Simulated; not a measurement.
## Optical spectrum of MoS2, level by level

Settings are changed, step by step, from a base run on MoS2.

Program: an electronic-structure code. Level of theory: DFT, PBE, plane-wave PAW, default files, scalar-relativistic, independent-particle optical response without local fields. Results are calculated unless marked as measured.

This is a report of a sequence of runs, with most program output left out.

### 1. The starting structure

The cell holds 3 atoms: 1 Mo and 2 S. Cell: a = 3.171 Å, b = 3.171 Å, c = 29.915 Å, α = 90.0°, β = 90.0°, γ = 60.0°. It derives from MoS2. One layer cut from layered MoS2. Vacuum lies along c. The height across the vacuum is the one that the program set for its solve, not the one typed.

### 2. Relaxation

The structure was built or cut out here, so it is relaxed before any spectrum is computed.

This step: DFT, PBE, plane-wave PAW, default files, scalar-relativistic, relaxation.

Input file input.yaml:

```yaml
crystal:
  lattice:
    - [3.171, 0.0, 0.0]
    - [1.5855, 2.74616656, 0.0]
    - [0.0, 0.0, 19.05749833]
  atoms:
    - { symbol: Mo, position: [0.33333333, 0.33333333, 0.5] }
    - { symbol: S, position: [0.0, 0.0, 0.41978227] }
    - { symbol: S, position: [0.66666667, 0.66666667, 0.58021773] }
  periodic: [true, true, false]
kpoints:
  mp_grid: { grid: [10, 10, 1] }
scf:
  occupations: { method: fermi_dirac, width: 0.05 }
hamiltonian:
  xc: pbe
  pseudopotentials: { kind: paw }
output:
  forces: true
  stress: true
relax:
  f_tol: 0.02
  max_steps: 50
  cell: {}
```

Started as:

```
$ dft run input.yaml --threads 4 --pin off --max-ram 8192MiB --backend cpu --events-out ev --progress --plain --runs-dir out
```

It took 9.9 s on 4 threads of Intel Xeon Platinum 8175M at 2.50GHz (Skylake/Cascade Lake), shared host; peak memory 0.62 GiB.

With the open boundary the program solves in a cell lengthened to 29.9 Å along the normal; volumes below are of that cell.

Step by step:

```csv
step,energy less that of the first step (eV),largest force component (eV/Å),volume (Å³)
1,0.0000,1.1008,260.50
2,-0.0710,0.1942,261.68
3,-0.0738,0.0124,262.75
4*,-0.0738,0.0124,262.75
```

Relaxation steps marked * repeat the geometry before them on a plane-wave basis chosen anew for their cell, so energy and pressure can jump there.

Forces are held to the 12 operations that the run works with; a distortion that breaks them can't arise in this run.

```csv
cell as run,before,after,change
a (Å),3.171,3.185,+0.4 %
b (Å),3.171,3.185,+0.4 %
```

The atoms that moved most (Å, along periodic axes as changes of fractional coordinates times the final cell, across vacuum about the mean position):

```csv
atom,dx,dy,dz,length
S3,0.000,0.000,0.061,0.061
S2,0.000,0.000,-0.061,0.061
```

Final coordinates:

```cif
data_structure
_symmetry_space_group_name_H-M 'P 1'
_symmetry_Int_Tables_number 1
_cell_length_a 3.1847
_cell_length_b 3.1847
_cell_length_c 29.9150
_cell_angle_alpha 90.000
_cell_angle_beta 90.000
_cell_angle_gamma 60.000
_cell_volume 262.75
loop_
_atom_site_label
_atom_site_type_symbol
_atom_site_fract_x
_atom_site_fract_y
_atom_site_fract_z
_atom_site_occupancy
Mo1 Mo 0.33333 0.33333 0.31853 1
S2 S 0.00000 0.00000 0.26537 1
S3 S 0.66667 0.66667 0.37169 1
```

The relaxation ends with a largest force component of 0.012 eV/Å.

### 3. Spectrum

The spectrum is a sum over vertical transitions between filled and empty bands at the fixed density, so many empty bands are needed.

This step: DFT, PBE, plane-wave PAW, default files, scalar-relativistic, independent-particle optical response without local fields.

Input file input.yaml:

```yaml
crystal:
  lattice:
    - [3.1846569968, 0.0, 0.0]
    - [1.5923284984, 2.7579938616, 0.0]
    - [0.0, 0.0, 18.18]
  atoms:
    - { symbol: Mo, position: [0.3333333333, 0.3333333333, 0.5] }
    - { symbol: S, position: [0.0, 0.0, 0.4125276644] }
    - { symbol: S, position: [0.6666666667, 0.6666666667, 0.5874723356] }
kpoints:
  mp_grid: { grid: [13, 13, 1] }
scf:
  occupations: { method: fermi_dirac, width: 0.1 }
hamiltonian:
  xc: pbe
  pseudopotentials: { kind: paw }
output:
  optics:
    e_range: [0, 12]
    de: 0.05
    sigma: 0.1
    drude_damping: 0.03
    nscf_kmesh: { grid: [24, 24, 1] }
    bands: { spectra_wanted_up_to: 12 }
```

Elapsed: 31 s, on 4 threads; peak memory 1.3 GiB.

This step gave:

| Property | Result |
| --- | --- |
| strongest absorbance peak | 4.496 eV |
| peak absorbance | 21.21 % |
| bands summed | 48 |
| spectra valid up to | 18.26 eV |
| program's estimate of the k-sum error in Im epsilon | 0.08 % |
| electrons in the f-sum | 19.72 |

The absorbance of the free sheet, E ∥ x or y has structure finer than the step of the table below, so its rows give means over 0.25 eV, whole bins alone (the curve runs from 0.3 to 12 eV). Peaks (eV: height): 1.250: 15.0, 4.500: 21.2, 5.550: 18.7, 7.550: 13.4, 9.400: 15.1, 10.800: 16.4, 11.200: 16.4.

Absorbance of the free sheet, E ∥ x or y against photon energy; means over each step:

```csv
photon energy (eV),"absorbance of the free sheet, E ∥ x or y (%)"
0.50,4.73
0.75,5.70
1.00,9.16
1.25,13.5
1.50,8.42
1.75,5.99
2.00,6.30
2.25,6.71
2.50,6.33
2.75,5.58
3.00,5.72
3.25,6.40
3.50,6.72
3.75,7.89
4.00,8.26
4.25,11.3
4.50,20.1
4.75,16.1
5.00,13.2
5.25,14.6
5.50,17.3
5.75,15.7
6.00,12.0
6.25,10.1
6.50,6.90
6.75,6.64
7.00,8.16
7.25,6.96
7.50,11.8
7.75,8.44
8.00,8.07
8.25,6.80
8.50,5.60
8.75,7.09
9.00,10.3
9.25,12.9
9.50,13.0
9.75,10.9
10.00,11.6
10.25,12.2
10.50,13.4
10.75,15.8
11.00,14.9
11.25,15.8
11.50,13.8
11.75,11.9
```

### 4. Sum at the mesh points, 22×22×1

Without k·p interpolation the sum runs over the mesh points alone, as most programs do it; it is cheaper and noisier.

Edit input.yaml of step 3 so:

```diff
@@ -22,3 +22,4 @@
     drude_damping: 0.03
-    nscf_kmesh: { grid: [24, 24, 1] }
+    nscf_kmesh: { grid: [22, 22, 1] }
+    kdotp_interpolation: "off"
     bands: { spectra_wanted_up_to: 12 }
```

Elapsed: 12 s, on 4 threads; peak memory 0.77 GiB; 45 s of CPU time.

Numbers from this step:

| Quantity | Value |
| --- | --- |
| spectra valid up to | 18.47 eV |
| electrons in the f-sum | 19.71 |

The sum runs over mesh points 0.10 Å⁻¹ apart with no interpolation, so peaks are partly noise of the mesh, and the Drude plasma energy, a sum over the Fermi surface, isn't converged.

The absorbance of the free sheet has structure finer than the step of the table below, so its rows give means over 0.25 eV, whole bins alone (the curve runs from 0.3 to 12 eV). Peaks (eV: height): base run 1.250: 15.0, 4.500: 21.2, 5.550: 18.7, 7.550: 13.4, 9.400: 15.1, 10.800: 16.4, 11.200: 16.4; sum at the mesh points, 22×22×1 1.300: 15.8, 4.650: 21.7, 5.300: 16.2, 5.550: 19.2, 7.550: 13.4, 9.450: 16.6, 10.700: 17.0.

The runs together. Table of absorbance of the free sheet by photon energy; means over each step:

```
photon energy (eV)  base run (%)  sum at the mesh points, 22×22×1 (%)
              0.50          4.73                                 4.47
              0.75          5.70                                 5.07
              1.00          9.16                                10.00
              1.25          13.5                                 13.2
              1.50          8.42                                 8.38
              1.75          5.99                                 6.43
              2.00          6.30                                 5.54
              2.25          6.71                                 7.13
              2.50          6.33                                 5.93
              2.75          5.58                                 5.96
              3.00          5.72                                 5.45
              3.25          6.40                                 6.61
              3.50          6.72                                 6.55
              3.75          7.89                                 8.01
              4.00          8.26                                 8.19
              4.25          11.3                                 11.5
              4.50          20.1                                 19.7
              4.75          16.1                                 15.7
              5.00          13.2                                 13.6
              5.25          14.6                                 14.9
              5.50          17.3                                 16.6
              5.75          15.7                                 16.4
              6.00          12.0                                 11.4
              6.25          10.1                                 10.5
              6.50          6.90                                 6.52
              6.75          6.64                                 6.88
              7.00          8.16                                 8.09
              7.25          6.96                                 6.86
              7.50          11.8                                 11.9
              7.75          8.44                                 8.72
              8.00          8.07                                 7.59
              8.25          6.80                                 6.99
              8.50          5.60                                 5.88
              8.75          7.09                                 6.48
              9.00          10.3                                 10.8
              9.25          12.9                                 12.4
              9.50          13.0                                 13.2
              9.75          10.9                                 11.2
             10.00          11.6                                 11.4
             10.25          12.2                                 12.1
             10.50          13.4                                 13.3
             10.75          15.8                                 15.9
             11.00          14.9                                 14.9
             11.25          15.8                                 15.7
             11.50          13.8                                 13.6
             11.75          11.9                                 12.8
```

### 5. Spin-orbit coupling

Does spin-orbit coupling matter here? It needs spinor wave functions, so it costs several times more.

This step: DFT, PBE, plane-wave PAW, default files, with spin-orbit coupling, independent-particle optical response without local fields.

input.yaml, the sections that differ from step 4:

```yaml
hamiltonian:
  xc: pbe
  pseudopotentials: { kind: paw_fr }
magnetization:
  noncollinear: true
  spin_orbit: true
output:
  optics:
    e_range: [0, 12]
    de: 0.05
    sigma: 0.1
    drude_damping: 0.03
    nscf_kmesh: { grid: [24, 24, 1] }
    bands: { spectra_wanted_up_to: 12 }
# crystal, kpoints, scf: as in step 4
```

It took 2.8 min on 4 threads; peak memory 2.3 GiB; 11 min of CPU time.

This step gave:

* strongest absorbance peak: 4.499 eV
* peak absorbance: 20.98 %
* bands summed: 94
* spectra valid up to: 18.18 eV
* program's estimate of the k-sum error in Im epsilon: 0.24 %
* electrons in the f-sum: 19.66

The absorbance of the free sheet has structure finer than the step of the table below, so its rows give means over 0.5 eV, whole bins alone (the curve runs from 0.3 to 12 eV). Peaks (eV: height): base run 1.25: 15.0, 4.50: 21.2, 5.55: 18.7, 7.55: 13.4, 9.40: 15.1, 10.80: 16.4, 11.20: 16.4; spin-orbit coupling 1.25: 14.9, 4.50: 21.0, 5.55: 18.6, 7.55: 13.3, 9.40: 15.1, 10.80: 16.4, 11.25: 16.4.

The runs together. Absorbance of the free sheet against photon energy; means over each step:

```csv
photon energy (eV),base run (%),spin-orbit coupling (%)
1.0,9.57,9.62
1.5,9.15,9.13
2.0,6.33,6.34
2.5,6.28,6.28
3.0,5.73,5.73
3.5,6.65,6.63
4.0,8.68,8.70
4.5,17.9,17.8
5.0,13.7,13.7
5.5,16.6,16.5
6.0,12.4,12.4
6.5,7.46,7.50
7.0,7.39,7.43
7.5,10.2,10.2
8.0,7.77,7.76
8.5,5.87,5.93
9.0,10.0,10.00
9.5,12.6,12.6
10.0,11.6,11.7
10.5,13.7,13.6
11.0,15.5,15.5
11.5,13.8,13.8
```

The strongest peak stays at 4.50 eV, at 5.4 times the base run's time.

### 6. Settings drawn wide

A setting or two is moved away from the usual value to see whether the spectrum cares.

This step: DFT, PBE, plane-wave PAW, default files, scalar-relativistic, independent-particle optical response without local fields.

Edit input.yaml of step 5 so:

```diff
@@ -15,6 +15,3 @@
   xc: pbe
-  pseudopotentials: { kind: paw_fr }
-magnetization:
-  noncollinear: true
-  spin_orbit: true
+  pseudopotentials: { kind: paw }
 output:
@@ -27 +24,3 @@
     bands: { spectra_wanted_up_to: 12 }
+basis:
+  ecutrho_ratio: 8
```

Run time: 31 s. Hardware: 4 threads; peak memory 1.3 GiB.

This step gave:

| Item | Value |
| --- | --- |
| strongest absorbance peak | 4.495 eV |
| peak absorbance | 21.20 % |
| bands summed | 48 |
| spectra valid up to | 18.28 eV |
| program's estimate of the k-sum error in Im epsilon | 0.07 % |
| electrons in the f-sum | 19.73 |

The absorbance of the free sheet has structure finer than the step of the table below, so its rows give means over 0.5 eV, whole bins alone (the curve runs from 0.3 to 12 eV). Peaks (eV: height): base run 1.25: 15.0, 4.50: 21.2, 5.55: 18.7, 7.55: 13.4, 9.40: 15.1, 10.80: 16.4, 11.20: 16.4; settings drawn wide 1.25: 15.0, 3.90: 10.1, 4.50: 21.2, 5.55: 18.6, 7.55: 13.5, 9.40: 15.1, 11.25: 16.3.

The runs together. Table of absorbance of the free sheet by photon energy; means over each step:

```csv
photon energy (eV),base run (%),settings drawn wide (%)
1.0,9.57,9.57
1.5,9.15,9.15
2.0,6.33,6.33
2.5,6.28,6.28
3.0,5.73,5.73
3.5,6.65,6.65
4.0,8.68,8.68
4.5,17.9,17.9
5.0,13.7,13.7
5.5,16.6,16.6
6.0,12.4,12.4
6.5,7.46,7.46
7.0,7.39,7.39
7.5,10.2,10.2
8.0,7.77,7.78
8.5,5.87,5.85
9.0,10.0,10.0
9.5,12.6,12.6
10.0,11.6,11.6
10.5,13.7,13.7
11.0,15.5,15.5
11.5,13.8,13.8
```

The strongest peak stays at 4.50 eV, at about the same cost.

### 7. Functional PBEsol

The cell stays as it is, so only the potential changes with the functional.

This step: DFT, PBEsol, plane-wave PAW, default files, scalar-relativistic, independent-particle optical response without local fields.

Edit input.yaml of step 6 so:

```diff
@@ -14,3 +14,3 @@
 hamiltonian:
-  xc: pbe
+  xc: pbesol
   pseudopotentials: { kind: paw }
@@ -24,3 +24 @@
     bands: { spectra_wanted_up_to: 12 }
-basis:
-  ecutrho_ratio: 8
```

Run time: 30 s. Hardware: 4 threads; peak memory 1.3 GiB; 1.9 min of CPU time.

Numbers from this step:

| Property | Result |
| --- | --- |
| strongest absorbance peak | 4.475 eV |
| peak absorbance | 21.09 % |
| spectra valid up to | 18.24 eV |
| electrons in the f-sum | 19.75 |

[end of part 1 of 2]

[Logs are printed without paths, hosts, clocks, repeated set-up lines and the standing remarks that a program may print on its own settings, such as how far it seeks lower states.]

[Hosts, paths, dates, database ids (printed as entryN), source tags and the programs' standing remarks are cut or masked in the printed files.]
